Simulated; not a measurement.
# Charge state 0 of Y_Ga in GaN (F-43m), part 2 of 2

How does the lattice of GaN (F-43m) respond to Y_Ga at charge 0, and which states lie at the filling edge? The model is a cell of 54 host atoms with 1 Ga taken out and 1 Y put in.

Plane-wave PAW DFT, r2SCAN; relaxation and single points of a defect supercell.

So far: The structure; Relaxation, r2SCAN.

### 3. Levels and charges at this geometry

Level of this step: plane-wave PAW DFT, r2SCAN; single point of a neutral defect supercell on the structure relaxed with r2SCAN; PAW set soft_1.

This run also reports how far each state near the gap is spread.

File q0.point/input.yaml:

```yaml
crystal:
  checkpoint: "../q0.relax.run"
  host: checkpoint
basis:
  ecutwfc: 500
  xc_grid: 2
hamiltonian:
  xc: r2scan
  pseudopotentials: { kind: paw, paw: { folder: soft_1 } }
kpoints:
  mp_grid: { grid: [2, 2, 2], shift: [0.5, 0.5, 0.5] }
scf:
  occupations: { method: fixed }
  max_iter: 100
output:
  forces: true
  eigenvalues: true
  charged_corrections:
    epsilon: 6.0
    static_epsilon: 10.56
    defect_position: [0.333333, 0.666667, 0.666667]
  eigenstates: { localisation: true }
  populations: true
  band_densities: [{ bands: [v1, v1] }, { bands: [c1, c1] }]
  write_density: true
  write_potential: true
  volumetric_format: npy
checkpoint:
  read: "../q0.relax.run"
  write: "../q0.point.run"
  compress: false
  write_wavefunctions: false
  write_every: 100000
```

The run is started by

```
$ dft run input.yaml --threads 4 --pin off --max-ram 7536MiB --backend cpu --events-out ev --progress --plain --runs-dir out
```

Numbers of over 12 decimals in the logs are rounded to 6 here.

The program printed:

```text
[...]
Warning: at least one further symmetry operation maps every atom of the structure, as the run holds it, onto an atom to within 2.29e-5 (fractional), and is not used: no operation is sought that the atoms, as the run holds them, miss by more than 2.00e-5, [...]
crystal.checkpoint: the structure is that of <dir>, a `relax` run, at its step 5: its result, under r2scan at a charge of 0 e; 54 atoms read, 0 with a starting moment; crystal.structure_sha256 for this input is
[...]
Crystal: 54 atoms, lattice volume = 614.353 Å³
Basis set: ecut = 500 eV, 15593 PW (Γ), exchange–correlation on 144×144×144 points (8 copies of the dense FFT grid, shifted against one another)
Bands: 296, of which v1, the nominal top of the filled ones, is band 242 counted from 1 (241 counted from 0)
Symmetry: 1 space group operations
[...]
k-points: 4 of 8 (time reversal used)
[...]
Stability of the state it starts from, as read at its close in the unpolarized treatment: not read negative (Ritz values of 1 − χ₀K, real part plus size of imaginary part, from 1.1 to 1.5, by its mixing steps under no symmetry)
[...]
SCF iter   1: F=—  HF=-112832.111276 eV  |F-HF|=—  |Δ(HF+E_count)|=         —  Δρ=1.07e-6  dr2=8.22e-9  dr2_τ=4.99e-10  ethr=5.37e-12  ⟨swp⟩=3.0  Hψ=2923  notcnv=0
[...]
SCF iter   2: F=-112832.111276 eV  HF=-112832.111276 eV  |F-HF|=2.04e-10  |Δ(HF+E_count)|=  8.44e-10  Δρ=7.01e-7  dr2=3.71e-9  dr2_τ=5.15e-11  ethr=1.70e-12  ⟨swp⟩=5.8  Hψ=5332  notcnv=0
SCF 1 converged in 2 iterations: F = -112832.111276 eV  dr2 = 3.71e-9
[...]
SCF converged after 2 iterations
Free energy (F): -112832.111276 eV
[...]
Internal energy: -112832.111276 eV  (E = F + TS)
E sigma→0 (E₀):  -112832.111276 eV
Fermi energy:    9.575798 eV
[...]
--- Forces (eV/Å), atoms counted from 1 ---
  atom   1  Ga     0.00013815     0.00008589    -0.00015077
  atom   2  N      0.00066973    -0.00047355    -0.00016700
  [... 2 atoms left out ...]
  atom   5  Ga     0.00115842    -0.00046306    -0.00025878
  [... 12 atoms left out ...]
  atom  18  N     -0.00019502     0.00022513     0.00052429
  [... 2 atoms left out ...]
  atom  21  Ga    -0.00028570    -0.00039695     0.00095936
  [... 1 atom left out ...]
  atom  23  Ga     0.00074086     0.00090043     0.00058448
  [... 6 atoms left out ...]
  atom  30  N      0.00043592     0.00005175     0.00081313
  atom  31  Ga     0.00069296     0.00093607     0.00088594
  [... 2 atoms left out ...]
  atom  34  N      0.00035524     0.00024160     0.00003902
  atom  35  Y     -0.00058929    -0.00098858    -0.00171015
  atom  36  N      0.00099486     0.00071397     0.00077519
  [... 16 atoms left out ...]
  atom  53  Ga     0.00159232     0.00054900     0.00045872
  [... 1 atom left out ...]
  max |Σ_I F_I| component: 6.20e-3 eV/Å
--- Band table (eV) ---
[...]
[... further k-points left out ...]
--- Löwdin populations: 54 sites ---
  site symbol       q [e]
     0     Ga     12.1656
     1      N      5.8053
  [... 2 atoms left out ...]
     4     Ga     12.1777
  [... 12 atoms left out ...]
    17      N      5.8053
  [... 2 atoms left out ...]
    20     Ga     12.1777
  [... 1 atom left out ...]
    22     Ga     12.1775
  [... 6 atoms left out ...]
    29      N      5.8053
    30     Ga     12.1775
  [... 2 atoms left out ...]
    33      N      5.8053
    34      Y     10.0054
    35      N      5.8057
  [... 16 atoms left out ...]
    52     Ga     12.1775
  [... 1 atom left out ...]
  spilling = 0.001691 (of n_electrons = 484.000000)
--- Band densities, each state counted as filled ---
  window                                       electrons  max residual (eV)  cut levels
  bands: [v1, v1]                               2.000000             2.6e-9           1
  bands: [c1, c1]                               2.000000             8.0e-6           0
```

It took 59 s on 4 threads of Arm Neoverse V1, shared host; peak memory 4.3 GiB; 3.9 min of CPU time.

States next to the filling edge at the first k-point, on the run's own zero (eigenstates.tsv). The participation number counts the atoms that a state is spread over, of 54; bands count from 0.

| spin | band | energy (eV) | occupation | participation | largest share on | share |
| --- | --- | --- | --- | --- | --- | --- |
| both | 236 | 9.011 | 2.00 | 27.0 | N12 | 0.09 |
| both | 237 | 9.210 | 2.00 | 6.6 | N36 | 0.35 |
| both | 238 | 9.278 | 2.00 | 17.1 | N18 | 0.15 |
| both | 239 | 9.278 | 2.00 | 17.1 | N34 | 0.18 |
| both | 240 | 9.576 | 2.00 | 35.2 | N24 | 0.04 |
| both | 241 | 9.576 | 2.00 | 35.2 | N32 | 0.04 |
| both | 242 | 12.543 | 0.00 | 52.5 | N4 | 0.02 |
| both | 243 | 14.056 | 0.00 | 43.2 | Y35 | 0.07 |
| both | 244 | 14.240 | 0.00 | 43.7 | Y35 | 0.07 |
| both | 245 | 14.240 | 0.00 | 43.7 | Y35 | 0.07 |
| both | 246 | 14.360 | 0.00 | 50.1 | N10 | 0.03 |

Under r2SCAN at the first k-point of a 2×2×2 shifted mesh, the highest filled state is spread over 35 of 54 atoms, and the lowest empty one, 2.97 eV above it, is spread over 52 of 54 atoms.

Valence electrons by atom (Löwdin), nearest atoms first, with the excess over far atoms of the same element, which can also hold differences between inequivalent host sites (the log counts sites from 0):

| atom | distance from the centre (Å) | electrons | excess |
| --- | --- | --- | --- |
| Y35 | 0.01 | 10.005 | - |
| N36 | 2.15 | 5.806 | -0.002 |
| N18 | 2.15 | 5.805 | -0.002 |
| N34 | 2.16 | 5.805 | -0.002 |
| N30 | 2.17 | 5.805 | -0.002 |
| Ga23 | 3.21 | 12.177 | 0.016 |
| Ga5 | 3.21 | 12.178 | 0.016 |
| Ga21 | 3.21 | 12.178 | 0.016 |

Smooth density of the highest filled band in the ac plane at fractional y = 0.667, through the centre, with atoms of Ga and Y within 0.45 Å of it.

Values in units of 1e-2 Å⁻³, 13 rows by 16 columns, each cell a mean:
```
0.7 0.2 0.0 0.0 0.0 0.3 0.1 0.0 0.1 0.0 0.3 0.5 0.0 0.1 0.1 0.1
0.6 0.4 0.2 0.1 0.1 0.1 0.2 0.1 0.0 0.0 0.2 0.5 0.4 0.1 0.0 0.3
0.6 1.4 2.0 0.6 0.8 0.5 0.2 0.4 0.2 0.0 0.1 0.6 1.5 0.9 0.1 0.2
0.2 0.4 2.1 1.5 1.4 1.7 0.3 0.2 0.2 0.1 0.3 0.1 0.3 0.9 0.3 0.5
1.1 0.1 0.2 0.5 0.2 0.4 2.4 0.8 0.1 0.0 0.4 0.4 0.0 0.1 0.1 0.5
0.1 0.2 0.1 0.0 0.1 0.6 1.2 0.6 0.1 0.0 0.1 0.2 0.1 0.0 0.0 0.0
0.2 0.8 0.6 0.1 0.0 0.6 2.3 1.9 0.3 0.0 0.0 0.3 0.8 0.3 0.0 0.0
0.0 0.3 0.8 0.3 0.1 0.1 0.5 1.4 0.7 0.1 0.3 0.1 0.5 0.5 0.1 0.1
0.5 0.0 0.1 0.1 0.2 1.5 0.2 0.4 0.7 0.2 1.4 0.8 0.1 0.1 0.1 0.3
0.1 0.0 0.0 0.0 0.0 0.3 0.2 0.1 0.1 0.1 0.2 0.5 0.2 0.0 0.0 0.0
0.2 0.4 0.2 0.0 0.0 0.3 0.9 0.7 0.1 0.0 0.3 1.2 1.1 0.3 0.0 0.0
0.1 0.5 0.8 0.2 0.0 0.0 0.4 1.5 0.6 0.1 0.1 0.5 1.6 1.4 0.3 0.1
0.9 0.1 0.2 0.2 0.1 0.6 0.1 0.4 0.6 0.1 1.0 0.3 0.3 1.0 0.5 1.0
```
Columns run along a (9.5 Å), rows up along c (9.5 Å). Atoms in or near the plane, at fractional coordinates: Ga at (0.00, 0.00), Ga at (0.00, 0.33), Ga at (0.00, 0.67), Ga at (0.33, 0.00), Ga at (0.33, 0.33), Y at (0.33, 0.67), Ga at (0.67, 0.00), Ga at (0.67, 0.33), Ga at (0.67, 0.67).

Smooth density of the lowest empty band in the ac plane at fractional y = 0.667, through the centre, with atoms of Ga and Y within 0.45 Å of it.

Ten even steps from '0' (-1.54 × 1e-2 Å⁻³) to '9' (1.26 × 1e-2 Å⁻³), each cell a mean:
```
457776776456655666356665566
667877777666666666666666666
566677776655566666555666655
666566776556665665556555665
567655666556766666567765665
566665555555666666556765566
665555666555555565655665565
256655566665556664256555553
357776666665666776456666665
667787766665667777666666666
556677776555567776655666666
566667776555556776566656666
568866787656656787668965676
668976677656765677667986677
666666666665666666665676666
066555663256566664266555662
257766665356655566356666676
667766666666666666666666677
655666666555566665555666666
566656666556556665556556666
569965666567765666567765666
667975666556765666656765667
665665665555665665665665565
266655663255555663156555563
```
Columns run along a (9.5 Å), rows up along c (9.5 Å). Atoms in or near the plane, at fractional coordinates: Ga at (0.00, 0.00), Ga at (0.00, 0.33), Ga at (0.00, 0.67), Ga at (0.33, 0.00), Ga at (0.33, 0.33), Y at (0.33, 0.67), Ga at (0.67, 0.00), Ga at (0.67, 0.33), Ga at (0.67, 0.67).

Electrostatic potential energy in the ac plane at fractional y = 0.667, through the centre, with atoms of Ga and Y within 0.45 Å of it. With pseudopotentials it is smooth inside the atoms' cores, unlike the true potential.

Values in eV, 13 rows by 16 columns, each cell a mean:
```
 31   6   9  11   6  27  19   5  12   6  21  30   3  11   9  13
  6   6  10  11  10   8   5   8  12  12   9   5   6  11  12  11
  9   5  10   5  -2   4   9   5  10   6   7   8   0   9   7   6
 17   6  10  -2 -16 -15  -5   9   9   7  31  12   5   8   4  29
 43   7  10   6 -12 -16 -15   0  10   5  33  39   4  11   6  26
  7   4  10  11   6  -6 -10   1  10  11   7   7   4  11  12   7
 11   4   9  11   9  10   9   9  11  10  11   9   4  11  10  10
  8   4   4   5   8  10   7   5   8   4  12   6   2   7   3  14
 44   7  10   7  20  48  17   8  10   7  45  33   5  11   5  35
 17   5   8  12   6  16  13   5  12   9  10  20   3  10  11   6
  9   6  11  12  11  10   6   9  12  12  11   8   6  11  11  11
  7   2   3   7   5   6   5   0   8   4   6   7  -1   7   4   7
 32   5  10   6  22  43  12   8   9  10  43  21   6  10   5  40
```
Columns run along a (9.5 Å; values clipped at the 3rd and 97th percentile), rows up along c (9.5 Å). Atoms in or near the plane, at fractional coordinates: Ga at (0.00, 0.00), Ga at (0.00, 0.33), Ga at (0.00, 0.67), Ga at (0.33, 0.00), Ga at (0.33, 0.33), Y at (0.33, 0.67), Ga at (0.67, 0.00), Ga at (0.67, 0.33), Ga at (0.67, 0.67).

From the caveats of place-levels on the r2SCAN run of this state at a 2×2×2 shifted mesh, each cut to its opening words:

- charge 0: its alignment with the host at atomic sites is doubtful: the mean over the far sites moves by +0.1265 eV from their farther parts to their nearer, more than [...]

### 4. Outcome

* charge: 0
* total moment: none, the run has no spin polarisation
* energy gained in the first finished relaxation of this state as set up: 4.02 eV, from the randomly displaced start
* largest displacement from the ideal sites: 0.21 Å
* neighbours of Y35: N 2.16, N 2.16, N 2.16, N 2.16, Ga 3.22, Ga 3.22, Ga 3.22, Ga 3.22, Ga 3.22, Ga 3.22, Ga 3.22, Ga 3.22, Ga 3.22, Ga 3.22 Å
* move of Y35 off its site: 0.00 Å
* highest filled state at the first k-point: spread over 35 of 54 atoms
* lowest empty state at the first k-point: 2.97 eV above it, spread over 52 of 54 atoms

In words: At charge 0 the cell relaxes by 4.02 eV from its start (a figure that depends in part on that start) in its first finished relaxation; after the last one (r2SCAN) atoms stand up to 0.21 Å from the ideal sites; at the first k-point the highest filled state is spread over 35 of 54 atoms and the lowest empty one lies 2.97 eV above it. place-levels (r2SCAN) holds charge 0 at 0 μB, and puts (+1/0) at -0.02 eV (with band filling) and (0/−1) at 2.20 eV (with band filling) above the valence top, with a gap of 2.17 eV. The energy fell by 4.024 eV from the randomly displaced start; against the sites as typed, N36 ends farthest off, by 0.21 Å, once the mean shift is taken out. Keep in mind: r2SCAN makes the gap too small and tends to spread out bound carriers.

[Logs are printed without paths, hosts, clocks, repeated set-up lines and the standing remarks that a program may print on its own settings, such as how far it seeks lower states.]

[Hosts, paths, dates, database ids (printed as entryN), source tags and the programs' standing remarks are cut or masked in the printed files.]

[A defect's name tells the site on which it was built; relaxed atoms can leave that site.]

[For some hosts the program warned that the k-mesh of the response run may be too coarse for force constants and the static dielectric constant; such warnings are not shown here.]
